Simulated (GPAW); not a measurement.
**NaCuO2 (C2/m): G0W0 on several meshes in GPAW**

Wanted: mesh dependence and cost of G0W0 for NaCuO2 (C2/m).

Method: LDA and many-body steps on it, plane waves, in GPAW 26.7.0.

Report form: the programs' logs are mostly left out.

## Step 1: The starting structure

It takes space group C2/m (No. 12, monoclinic). Conventional cell: a = 6.354 Å, b = 2.748 Å, c = 6.104 Å, α = 90.00°, β = 120.76°, γ = 90.00°. Nearest to Na lie 6 O at 2.31 to 2.39 Å. Cu has 4 O at 1.85 Å nearest. O has 2 Cu at 1.85 Å and 3 Na at 2.31 to 2.39 Å nearest. Farther neighbours and most contacts between anions are not listed.

Coordinates:

```cif
data_structure
_symmetry_space_group_name_H-M 'P 1'
_symmetry_Int_Tables_number 1
_cell_length_a 3.4614
_cell_length_b 3.4614
_cell_length_c 6.1043
_cell_angle_alpha 117.993
_cell_angle_beta 117.993
_cell_angle_gamma 46.775
_cell_volume 45.80
loop_
_atom_site_label
_atom_site_type_symbol
_atom_site_fract_x
_atom_site_fract_y
_atom_site_fract_z
_atom_site_occupancy
Na1 Na 0.50000 0.50000 0.50000 1
Cu2 Cu 0.00000 0.00000 0.00000 1
O3 O 0.65500 0.65500 0.23000 1
O4 O 0.34500 0.34500 0.77000 1
```

The cell and positions come from the Crystallography Open Database and are kept as given unless a step says otherwise.

## Step 2: Empty states on the mesh, 4×4×2 mesh, 164 bands

This step: GPAW 26.7.0; DFT, LDA, plane waves, PAW.

The sums over transitions need many empty states on a uniform mesh; this step solves for them.

The input, run.py:

```python
import json
import numpy as np
from gpaw.mpi import world
from gpaw import GPAW

calc = GPAW('gs.gpw').fixed_density(kpts={'size': (4, 4, 2), 'gamma': True},
    parallel={'domain': 1, 'band': 1},
    txt='nscf.txt')
calc.diagonalize_full_hamiltonian(nbands=164)
calc.write('full.gpw', mode='all')
res = {}
kpts = calc.get_ibz_k_points()
res['kpts'] = kpts
res['eigenvalues'] = [calc.get_eigenvalues(kpt=k) for k in range(len(kpts))]
res['n_electrons'] = calc.get_number_of_electrons()

if world.rank == 0:
    with open('result.json', 'w') as f:
        json.dump(res, f, default=lambda x: x.tolist())
```

The run is started by

```bash
$ mpirun -n 4 gpaw python run.py
```

The job ended after 20 s (4 MPI ranks of Arm Neoverse V1, shared host; peak memory 1.4 GiB; 81 s of CPU time).

This step gave:

- gap: 0.5186 eV
- k of the valence top: 0, 0, 0.5
- k of the conduction bottom: 0.25, 0, 0.5
- least direct gap: 0.9934 eV
- k points computed: 14
- lowest point of the top converged band, above the valence top: 116.0464 eV

On this mesh the gap is 0.519 eV.

## Step 3: 4×4×2

Now the one-shot GW correction: screening in the RPA, then the self-energy of the levels asked for.

This step: G0W0 on LDA, plane waves, PAW.

The input, run.py:

```python
import json
import numpy as np
from gpaw.mpi import world
from gpaw.response.g0w0 import G0W0

gw = G0W0('full.gpw',
    filename='gw',
    kpts=[0, 1, 5],
    bands=(13, 17),
    ecut=39,
    nbands=25,
    integrate_gamma='WS',
    ppa=True)
gw.calculate()
res = {mode: {k: v for k, v in r.items() if k != 'sigma_eskwn'}
       for mode, r in gw.all_results.items()}

if world.rank == 0:
    with open('result.json', 'w') as f:
        json.dump(res, f, default=lambda x: x.tolist())
```

The run is started by

```bash
$ mpirun -n 4 gpaw python run.py
```

The job ended after 10 s (4 MPI ranks; peak memory 1.4 GiB).

Numbers from this step:

| Item | Value |
| --- | --- |
| G0W0 gap on the points computed | 2.662 eV |
| least direct G0W0 gap on the computed points | 3.000 eV |
| Z at the valence top | 0.7062 |
| Z at the conduction bottom | 0.7227 |
| starting gap on the mesh | 0.5186 eV |
| k of the valence top | 0, 0, 0.5 |
| k of the conduction bottom | 0.25, 0, 0.5 |

The gap on the mesh goes from 0.52 eV to 2.66 eV, a correction of +2.14 eV.

## Step 4: Empty states on the mesh, 6×6×4 mesh, 35 bands

This step: DFT, LDA, plane waves, PAW.

The input, run.py:

```python
import json
import numpy as np
from gpaw.mpi import world
from gpaw import GPAW

calc = GPAW('gs.gpw').fixed_density(kpts={'size': (6, 6, 4), 'gamma': True},
    nbands=41,
    convergence={'bands': 35},
    txt='nscf.txt')
calc.write('full.gpw', mode='all')
res = {}
kpts = calc.get_ibz_k_points()
res['kpts'] = kpts
res['eigenvalues'] = [calc.get_eigenvalues(kpt=k) for k in range(len(kpts))]
res['n_electrons'] = calc.get_number_of_electrons()

if world.rank == 0:
    with open('result.json', 'w') as f:
        json.dump(res, f, default=lambda x: x.tolist())
```

The run is started by

```bash
$ mpirun -n 4 gpaw python run.py
```

Wall time 20 s (4 MPI ranks); peak memory 0.81 GiB; 81 s of CPU time.

Numbers from this step:

- gap: 0.4289 eV
- k of the valence top: 0, 0, 0.5
- k of the conduction bottom: 0.1667, -0.1667, 0.5
- least direct gap: 0.7446 eV
- k points computed: 47
- lowest point of the top converged band, above the valence top: 27.79 eV

On this mesh the gap is 0.429 eV.

## Step 5: 6×6×4

This step: G0W0 on LDA, plane waves, PAW.

The input, run.py:

```python
import json
import numpy as np
from gpaw.mpi import world
from gpaw.response.g0w0 import G0W0

gw = G0W0('full.gpw',
    filename='gw',
    kpts=[0, 2, 5],
    bands=(13, 17),
    ecut=39,
    nbands=25,
    integrate_gamma='WS',
    ppa=True)
gw.calculate()
res = {mode: {k: v for k, v in r.items() if k != 'sigma_eskwn'}
       for mode, r in gw.all_results.items()}

if world.rank == 0:
    with open('result.json', 'w') as f:
        json.dump(res, f, default=lambda x: x.tolist())
```

The run is started by

```bash
$ mpirun -n 4 gpaw python run.py
```

Elapsed: 68 s, on 4 MPI ranks; peak memory 1.8 GiB; 4.5 min of CPU time.

This step gave:

- G0W0 gap on the points computed: 2.648 eV
- least direct G0W0 gap on the computed points: 2.946 eV
- Z at the valence top: 0.7106
- Z at the conduction bottom: 0.7271
- starting gap on the mesh: 0.4289 eV
- k of the valence top: 0, 0, 0.5
- k of the conduction bottom: 0.1667, -0.1667, 0.5

Against G0W0 in GPAW (4×4×2 mesh, 25 bands, screening to 39 eV, Godby-Needs plasmon pole), the gap moves by −0.013 eV.

## Step 6: The runs together

Times are wall times on 4 MPI ranks of Arm Neoverse V1, shared host, good to a factor of about two.

```
  run   mesh  bands  screening cutoff (eV)  DFT gap (eV)  gap on the mesh (eV)  direct (eV)  time
4×4×2  4×4×2     25                     39         0.519                 2.662        3.000  10 s
6×6×4  6×6×4     25                     39         0.429                 2.648        2.946  68 s
```

## Step 7: Outcome

```yaml
4x4x2: 2.662 eV
6x6x4: 2.648 eV
known_limits: not at the basis limit; d shell near the gap, gap tends to lie low; coarse k mesh
```

What this shows: 6×6×4: −0.013 eV against 4×4×2, −0.090 eV of it in the start. Bands and cutoff are finite, so the gap is not at the basis limit. The miss can reach some tenths of an eV and take either sign; the mesh is an error of its own. These stock PAW sets were not made for GW. In the G0W0 runs levels were corrected at 3 k points alone, so a gap called «on the mesh» is the least over those, and an edge elsewhere would be missed. A denser mesh or path gives a starting gap of 0.31 eV: the GW mesh misses a band edge, so its gaps are not the fundamental one. The 4×4×2 mesh is coarse for this cell, which bears on the long-range parts of exchange and screening. Mesh or cutoff lie under what a gap needs, so these runs test behaviour and cost; their gaps are not to be quoted. A d shell, filled or nearly so, lies near the gap. One-shot GW converges very slowly in bands there, not always from below, and on a semilocal start the gap tends to come out low; starts rich in exact exchange can overshoot instead.

[Paths, hosts, dates, memory and timing lines, banners, echoed tables and standing remarks are left out of the program output.]

[Logs are printed without paths, hosts, clocks, repeated set-up lines and the standing remarks that a program may print on its own settings, such as how far it seeks lower states.]

[Runs of the session that timed out or met a known fault of the program may be left out.]

[Hosts, paths, dates, database ids (printed as entryN), source tags and the programs' standing remarks are cut or masked in the printed files.]
